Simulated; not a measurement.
# V_Si (Si site 1) (0) in a 96-atom cell of SiC (P6_3mc), part 2 of 2

Wanted: the geometry of V_Si (Si site 1) at charge 0 in SiC (P6_3mc), and the states that it brings. We take a cell of 96 host atoms with 1 Si taken out.

Plane-wave PAW DFT, r2SCAN; relaxation and single points of a defect supercell.

So far: Set-up; Relaxing the atoms, r2SCAN.

## (3) Single point

Level of this step: plane-wave PAW DFT, r2SCAN; single point of a neutral defect supercell on the structure relaxed with r2SCAN.

This run also reports how far each state near the gap is spread, and the spin density at the nuclei.

q0_M2.point/input.yaml reads:

```yaml
crystal:
  checkpoint: "../q0_M2.relax_smeared.run"
  host: checkpoint
basis:
  ecutwfc: 500
  xc_grid: 2
hamiltonian:
  xc: r2scan
kpoints:
  mp_grid: { grid: [1, 1, 1] }
magnetization:
  spin_polarized: true
  initial_magnetization: 2
  spin_locking: { lock_magnetization: hard }
scf:
  occupations: { method: fermi_dirac, width: 0.01 }
  max_iter: 80
output:
  forces: true
  eigenvalues: true
  charged_corrections:
    epsilon: [7.09, 7.09, 7.4]
    static_epsilon: [10.4, 10.4, 11.11]
    defect_position: [0.5, 0.5, 0.499848]
  eigenstates: { localisation: true }
  populations: true
  efg: {}
  band_densities: [{ bands: [v1, v1] }, { bands: [c1, c1] }]
  write_density: true
  write_potential: true
  volumetric_format: npy
  elf: true
checkpoint:
  read: "../q0_M2.relax_smeared.run"
  write: "../q0_M2.point.run"
  compress: false
  write_wavefunctions: false
  write_every: 100000
```

Launch:

```console
dft run input.yaml --threads 4 --pin off --max-ram 9420MiB --backend cpu --events-out ev --progress --plain --runs-dir out
```

Numbers of over 12 decimals in the logs are rounded to 6 here.

Log:

```text
[...]
crystal.checkpoint: the structure is that of <dir>, a `relax` run, at its step 5: its result, under r2scan at a charge of 0 e; 95 atoms read, 0 with a starting moment; crystal.structure_sha256 for this input is
[...]
Crystal: 95 atoms, lattice volume = 991.846 Å³
Basis set: ecut = 500 eV, 25243 PW (Γ), exchange–correlation on 160×160×150 points (8 copies of the dense FFT grid, shifted against one another)
Bands: 286, of which v1, the nominal top of the filled ones, is band 190 counted from 1 (189 counted from 0)
Symmetry: 1 space group operations
[...]
k-points: 1
[...]
Stability of the state it starts from, as read at its close in the collinear treatment: not read, because the mixer in use, unlike msr1, does not test its closes by its own steps (another_mixer); its run was given moments
Starting moments: Σ|m| = 2 μB on 95 of 95 sites; this step starts from the density that it was given
[...]
SCF iter   1: F=—  HF=-42136.548744 eV  |F-HF|=—  |Δ(HF+E_count)|=         —  Δρ=7.87e-7 (↑7.85e-7 ↓7.87e-7)  dr2=1.85e-8  dr2_τ=1.21e-10  dr2_m=1.49e-11  M=2.000 μB ∫|m|=3.856 μB  β_m=1.20  ethr=1.54e-11  ⟨swp⟩=3.5  Hψ=1328  notcnv=0
[...]
SCF iter   2: F=-42136.548744 eV  HF=-42136.548744 eV  |F-HF|=6.69e-9  |Δ(HF+E_count)|=   5.55e-9  Δρ=5.97e-7 (↑5.95e-7 ↓5.97e-7)  dr2=1.07e-8  dr2_τ=6.82e-11  dr2_m=1.71e-12  M=2.000 μB ∫|m|=3.856 μB  ethr=4.87e-12  ⟨swp⟩=6.0  Hψ=2446  notcnv=0
SCF 1 converged in 2 iterations: F = -42136.548744 eV  dr2 = 1.07e-8
[...]
this state was not tested for a lower state beside it, because the mixer in use, unlike msr1, does not test its closes by its own steps (another_mixer; see scf.mixing.algorithm and scf.lower_state_search)
SCF converged after 2 iterations
Magnetization: 2.0000 μB (191.0000 up, 189.0000 down)
Absolute magnetization: 3.8647 μB (∫|ρ↑−ρ↓|, with the PAW one-centre terms)
[...]
Per-site moments (μB) at R_I (Å): [(0.00115994, 0.776693), (-0.0022505, 0.761206), (-0.00224932, 0.761277), [... 92 left out ...]
Free energy (F): -42136.548744 eV
[...]
Internal energy: -42136.548744 eV  (E = F + TS)
E sigma→0 (E₀):  -42136.548744 eV
Fermi energy:    9.720695 (↑ 9.916252, ↓ 9.658044) eV
[...]
--- Forces (eV/Å), atoms counted from 1 ---
  atom   1  Si     0.00167327    -0.00007716    -0.00125472
  atom   2  Si    -0.00037038    -0.00036004    -0.00018024
  atom   3  Si    -0.00217131     0.00238632     0.00062727
  [... 5 atoms left out ...]
  atom   9  Si    -0.00229892    -0.00049987     0.00457913
  [... 35 atoms left out ...]
  atom  45  C     -0.00041817    -0.00001164    -0.00053718
  [... 21 atoms left out ...]
  atom  67  C      0.00303858    -0.00290129     0.00000493
  [... 5 atoms left out ...]
  atom  73  Si     0.00189872     0.00056895    -0.00319855
  atom  74  Si    -0.00062478     0.00074186     0.00163866
  [... 1 atom left out ...]
  atom  76  Si    -0.00114797    -0.00087794    -0.00066880
  [... 10 atoms left out ...]
  atom  87  C      0.00111097     0.00154495    -0.00063560
  [... 3 atoms left out ...]
  atom  91  C     -0.00000146    -0.00049901     0.00016403
  [... 4 atoms left out ...]
  max |Σ_I F_I| component: 5.58e-3 eV/Å
--- PAW observables at the nuclei: V_zz in 10²¹ V/m², potentials from the cell's mean, atoms counted from 1 ---
  [... 2 lines on atoms farther from the defect left out ...]
  atom   2  Si V_zz =    -1.208702   η = 0.4965   by run symmetry: allowed
            electrostatic potential = -1361.510246 V   contact ρ = 12785.273323 e/Å³   contact ρ_s (e/Å³): all electrons -0.272972, valence -0.256115
  atom   3  Si V_zz =    -1.204736   η = 0.4917   by run symmetry: allowed
[...]
atom   9  Si V_zz =    -1.139500   η = 0.8191   by run symmetry: allowed
[...]
atom  45  C  V_zz =    +3.534872   η = 0.1052   by run symmetry: allowed
[...]
atom  67  C  V_zz =    +3.534655   η = 0.1050   by run symmetry: allowed
[...]
atom  73  Si V_zz =    -1.008575   η = 0.8466   by run symmetry: allowed
[...]
atom  74  Si V_zz =    -1.010883   η = 0.8358   by run symmetry: allowed
[...]
atom  76  Si V_zz =    -0.843768   η = 0.1280   by run symmetry: allowed
[...]
atom  87  C  V_zz =    +3.548814   η = 0.0191   by run symmetry: allowed
[...]
atom  91  C  V_zz =    +5.052780   η = 0.0785   by run symmetry: allowed
[...]
--- Band table (eV) ---
[...]
--- Löwdin populations: 95 sites ---
  site symbol       q [e]    m [muB]
     0     Si      2.8756     0.0033
     1     Si      2.8737    -0.0272
     2     Si      2.8737    -0.0272
  [... 5 atoms left out ...]
     8     Si      2.8844    -0.0278
  [... 35 atoms left out ...]
    44      C      4.8084     0.7871
  [... 21 atoms left out ...]
    66      C      4.8083     0.7871
  [... 5 atoms left out ...]
    72     Si      2.8728     0.0215
    73     Si      2.8729     0.0215
  [... 1 atom left out ...]
    75     Si      2.8904     0.0168
  [... 10 atoms left out ...]
    86      C      4.8123     0.7746
  [... 3 atoms left out ...]
    90      C      4.7727    -0.6575
  [... 4 atoms left out ...]
  spilling = 0.010551 (of n_electrons = 380.000000)
--- Band densities, each state counted as filled ---
  window                                       electrons  max residual (eV)  cut levels
  bands: [v1, v1]                    1.000000 + 1.000000             2.2e-5           0
  bands: [c1, c1]                    1.000000 + 1.000000             2.2e-5           0
```

Wall time 38 s (4 threads of Arm Neoverse V1, shared host); peak memory 2.3 GiB; 2.4 min of CPU time.

States next to the filling edge at the first k-point, on the run's own zero (eigenstates.tsv). The participation number counts the atoms that a state is spread over, of 95; bands count from 0.

```
spin  band  energy (eV)  occupation  participation  largest share on  share
down   183        8.466        1.00           65.5               C91   0.05
down   184        8.550        1.00           47.7               C14   0.04
down   185        8.619        1.00           49.5               C91   0.08
down   186        9.077        1.00           67.9               C37   0.02
down   187        9.162        1.00           66.1               C47   0.02
down   188        9.174        1.00           67.2               C45   0.02
down   189       10.139        0.00           11.9               C87   0.15
down   190       11.064        0.00            5.7               C45   0.29
down   191       11.102        0.00            5.6               C87   0.39
down   192       11.871        0.00           77.8              Si75   0.02
down   193       11.872        0.00           78.5               Si4   0.02
  up   185        8.523        1.00           47.4               C62   0.04
  up   186        8.805        1.00           16.4               C87   0.22
  up   187        8.937        1.00           23.1               C45   0.13
  up   188        9.128        1.00           65.2               C47   0.02
  up   189        9.280        1.00           28.4               C87   0.14
  up   190        9.301        1.00           31.6               C45   0.10
  up   191       10.530        0.00            3.4               C91   0.53
  up   192       11.865        0.00           76.7               Si5   0.02
  up   193       11.869        0.00           78.3              Si75   0.02
  up   194       11.985        0.00           81.2              Si33   0.02
  up   195       12.093        0.00           74.8              Si33   0.02
```

Under r2SCAN at the zone centre alone, the highest filled state is spin up, spread over 32 of 95 atoms, and the lowest empty one, 0.84 eV above it, is spin down, spread over 12 of 95 atoms.

Valence electrons by atom (Löwdin), nearest atoms first, with the excess over far atoms of the same element, which can also hold differences between inequivalent host sites (the log counts sites from 0):

```
atom  distance from the centre (Å)  electrons  excess
 C91                          2.06      4.773  -0.258
 C67                          2.09      4.808  -0.222
 C45                          2.09      4.808  -0.222
 C87                          2.10      4.812  -0.218
Si74                          3.08      2.873  -0.012
Si73                          3.08      2.873  -0.012
 Si2                          3.08      2.874  -0.011
 Si3                          3.08      2.874  -0.011
```

The largest moments in the atoms' spheres: C67 0.40, C45 0.40, C87 0.40, C91 -0.32, C68 0.04, C44 0.04 μB.

Isotropic hyperfine couplings from the contact spin densities (Fermi contact term with core polarisation, no dipolar part), the largest:

| atom | isotope | distance from the centre (Å) | contact spin density (e/Å³) | A (MHz) |
| --- | --- | --- | --- | --- |
| C87 | 13C | 2.10 | 0.820 | 68.3 |
| C67 | 13C | 2.09 | 0.818 | 68.2 |
| C45 | 13C | 2.09 | 0.817 | 68.1 |
| C91 | 13C | 2.06 | -0.645 | -53.7 |
| Si9 | 29Si | 3.09 | -0.275 | 18.1 |
| Si2 | 29Si | 3.08 | -0.273 | 18.0 |
| Si3 | 29Si | 3.08 | -0.273 | 18.0 |
| Si30 | 29Si | 3.10 | -0.250 | 16.5 |
| Si52 | 29Si | 3.10 | -0.250 | 16.5 |
| Si27 | 29Si | 3.09 | -0.247 | 16.3 |

Spin density in the ac plane at fractional y = 0.500, through the centre, with atoms of Si and C within 0.45 Å of it.

Ten even steps from '_' (-0.01 e/Å³) to '@' (0.68 e/Å³), each cell a mean:
```
____________________________________________________________
____________________________________________________________
____________________________________________________________
____________________________________________________________
____________________________..::..__________________________
__________________________..==**::__________________________
____________________________::++..__________________________
__________________________..**@@--__________________________
__________________________..==++--..________________________
____________________________......__________________________
____________________________________________________________
____________________....____________________________________
______________......##++..__________________________________
____________..--**++%%**::__________________________________
____________..::==::..::..__________________________________
______________....__________________________________________
____________________________________________________________
____________________________________________________________
____________________________________________________________
____________________________________________________________
____________________________________________________________
____________________________________________________________
____________________________________________________________
____________________________________________________________
```
Columns run along a (10.7 Å), rows up along c (10.1 Å). Atoms in or near the plane, at fractional coordinates: Si at (0.00, 0.50), Si at (0.33, 0.25), Si at (0.17, 0.75), Si at (0.00, 0.00), C at (0.00, 0.19), C at (0.00, 0.69), C at (0.32, 0.43), C at (0.17, 0.94), Si at (0.83, 0.25), Si at (0.67, 0.75), Si at (0.50, 0.00), C at (0.50, 0.19), C at (0.50, 0.71), C at (0.83, 0.44) and more.

ELF in the ac plane at fractional y = 0.500, through the centre, with atoms of Si and C within 0.45 Å of it. It is the smooth field of the valence electrons, not physical close to the nuclei.

Values, 13 rows by 16 columns, each cell a mean:
```
0.35 0.87 0.40 0.56 0.46 0.06 0.23 0.24 0.35 0.87 0.40 0.55 0.46 0.06 0.23 0.25
0.17 0.59 0.78 0.75 0.31 0.03 0.07 0.13 0.18 0.55 0.78 0.76 0.31 0.03 0.07 0.12
0.38 0.48 0.50 0.43 0.18 0.04 0.23 0.45 0.49 0.54 0.48 0.42 0.19 0.04 0.18 0.36
0.52 0.87 0.33 0.23 0.23 0.07 0.50 0.57 0.43 0.89 0.33 0.23 0.23 0.07 0.47 0.61
0.64 0.71 0.28 0.21 0.10 0.03 0.32 0.69 0.70 0.70 0.26 0.21 0.10 0.03 0.33 0.66
0.66 0.36 0.07 0.08 0.20 0.23 0.11 0.22 0.30 0.13 0.04 0.08 0.20 0.24 0.32 0.59
0.22 0.26 0.09 0.33 0.68 0.65 0.58 0.11 0.05 0.06 0.04 0.28 0.69 0.54 0.83 0.45
0.20 0.21 0.06 0.34 0.53 0.46 0.71 0.16 0.04 0.05 0.03 0.23 0.65 0.40 0.76 0.48
0.12 0.08 0.03 0.21 0.71 0.85 0.57 0.18 0.13 0.09 0.03 0.11 0.60 0.83 0.58 0.18
0.60 0.51 0.10 0.14 0.22 0.29 0.60 0.71 0.62 0.52 0.10 0.14 0.22 0.28 0.58 0.70
0.36 0.58 0.09 0.12 0.29 0.22 0.76 0.61 0.37 0.57 0.09 0.12 0.29 0.22 0.76 0.61
0.85 0.42 0.06 0.05 0.09 0.11 0.38 0.81 0.85 0.41 0.06 0.05 0.09 0.10 0.38 0.81
0.38 0.59 0.55 0.52 0.26 0.05 0.20 0.29 0.38 0.59 0.56 0.53 0.28 0.05 0.19 0.28
```
Columns run along a (10.7 Å), rows up along c (10.1 Å). Atoms in or near the plane, at fractional coordinates: Si at (0.00, 0.50), Si at (0.33, 0.25), Si at (0.17, 0.75), Si at (0.00, 0.00), C at (0.00, 0.19), C at (0.00, 0.69), C at (0.32, 0.43), C at (0.17, 0.94), Si at (0.83, 0.25), Si at (0.67, 0.75), Si at (0.50, 0.00), C at (0.50, 0.19), C at (0.50, 0.71), C at (0.83, 0.44) and more.

Valence density in the ac plane at fractional y = 0.500, through the centre, with atoms of Si and C within 0.45 Å of it. It is the smooth field of the valence electrons, not physical close to the nuclei.

Values in e/Å³, 13 rows by 16 columns, each cell a mean:
```
0.3 0.9 1.6 1.3 0.3 0.1 0.2 0.3 0.3 0.9 1.6 1.3 0.3 0.1 0.2 0.3
0.2 0.4 1.2 0.9 0.2 0.1 0.1 0.2 0.2 0.4 1.1 0.9 0.2 0.1 0.1 0.1
0.3 0.3 0.4 0.3 0.1 0.1 0.2 0.4 0.5 0.4 0.4 0.3 0.2 0.1 0.1 0.3
1.4 0.8 0.2 0.2 0.2 0.1 0.3 1.3 1.6 0.9 0.2 0.2 0.2 0.1 0.3 1.1
1.4 0.6 0.2 0.2 0.1 0.1 0.2 0.6 0.8 0.4 0.2 0.2 0.1 0.1 0.2 1.1
0.5 0.2 0.1 0.1 0.1 0.1 0.1 0.1 0.1 0.1 0.0 0.1 0.1 0.2 0.2 0.5
0.2 0.3 0.1 0.2 0.8 0.9 0.2 0.0 0.0 0.0 0.1 0.2 0.7 1.2 0.9 0.3
0.2 0.2 0.1 0.2 1.1 1.5 0.4 0.1 0.0 0.0 0.1 0.1 0.8 1.6 1.0 0.3
0.1 0.1 0.1 0.1 0.6 0.8 0.3 0.1 0.1 0.1 0.0 0.1 0.4 0.8 0.4 0.2
0.8 0.3 0.1 0.1 0.3 0.2 0.5 0.8 0.8 0.3 0.1 0.1 0.2 0.1 0.5 0.7
1.6 0.5 0.1 0.1 0.3 0.2 0.6 1.5 1.6 0.5 0.1 0.1 0.3 0.2 0.6 1.5
0.9 0.3 0.1 0.1 0.1 0.1 0.2 0.7 0.9 0.3 0.1 0.1 0.1 0.1 0.2 0.7
0.3 0.4 0.5 0.4 0.2 0.1 0.2 0.3 0.3 0.4 0.5 0.4 0.2 0.1 0.2 0.3
```
Columns run along a (10.7 Å), rows up along c (10.1 Å). Atoms in or near the plane, at fractional coordinates: Si at (0.00, 0.50), Si at (0.33, 0.25), Si at (0.17, 0.75), Si at (0.00, 0.00), C at (0.00, 0.19), C at (0.00, 0.69), C at (0.32, 0.43), C at (0.17, 0.94), Si at (0.83, 0.25), Si at (0.67, 0.75), Si at (0.50, 0.00), C at (0.50, 0.19), C at (0.50, 0.71), C at (0.83, 0.44) and more.

From the caveats of place-levels on the r2SCAN run of this state at the zone centre alone, each cut to its opening words:

- charge 0 (2 μB): its only k-point is the zone centre, where a defect's energies can be off by tenths of an eV or more
- charge 0 (2 μB): flagged: stability check not made

## (4) Results

```json
{
 "charge": "0",
 "total moment": "2.00 μB, locked in the input",
 "energy gained in the first finished relaxation of this state as set up": "3.94 eV, from the randomly displaced start",
 "largest displacement from the ideal sites": "0.21 Å",
 "atoms nearest to the centre": "C 2.06, C 2.09, C 2.09, C 2.10, Si 3.08, Si 3.08, Si 3.08, Si 3.08, Si 3.09, Si 3.09, Si 3.09, Si 3.09, Si 3.09, Si 3.09 Å",
 "highest filled state at the first k-point": "spin up, spread over 32 of 95 atoms",
 "lowest empty state at the first k-point": "0.84 eV above it, spin down, spread over 12 of 95 atoms",
 "largest contact hyperfine coupling": "68 MHz (13C, C87)"
}
```

In words: At charge 0 the cell relaxes by 3.94 eV from its start (a figure that depends in part on that start) in its first finished relaxation; after the last one (r2SCAN) atoms stand up to 0.21 Å from the ideal sites; at the first k-point the highest filled state is spread over 32 of 95 atoms and the lowest empty one lies 0.84 eV above it. place-levels (r2SCAN) holds charge 0 at 2 μB, and puts (0/−1) at 0.80 eV above the valence top, with a gap of 2.59 eV. The energy fell by 3.942 eV from the randomly displaced start; against the sites as typed, C45 ends farthest off, by 0.21 Å, once the mean shift is taken out. Keep in mind: sampling at the zone centre alone can move energies of charged and open-shell states by tenths of an eV or more in cells of this size; r2SCAN makes the gap too small and tends to spread out bound carriers.

[Logs are printed without paths, hosts, clocks, repeated set-up lines and the standing remarks that a program may print on its own settings, such as how far it seeks lower states.]

[Hosts, paths, dates, database ids (printed as entryN), source tags and the programs' standing remarks are cut or masked in the printed files.]

[A defect's name tells the site on which it was built; relaxed atoms can leave that site.]

[For some hosts the program warned that the k-mesh of the response run may be too coarse for force constants and the static dielectric constant; such warnings are not shown here.]
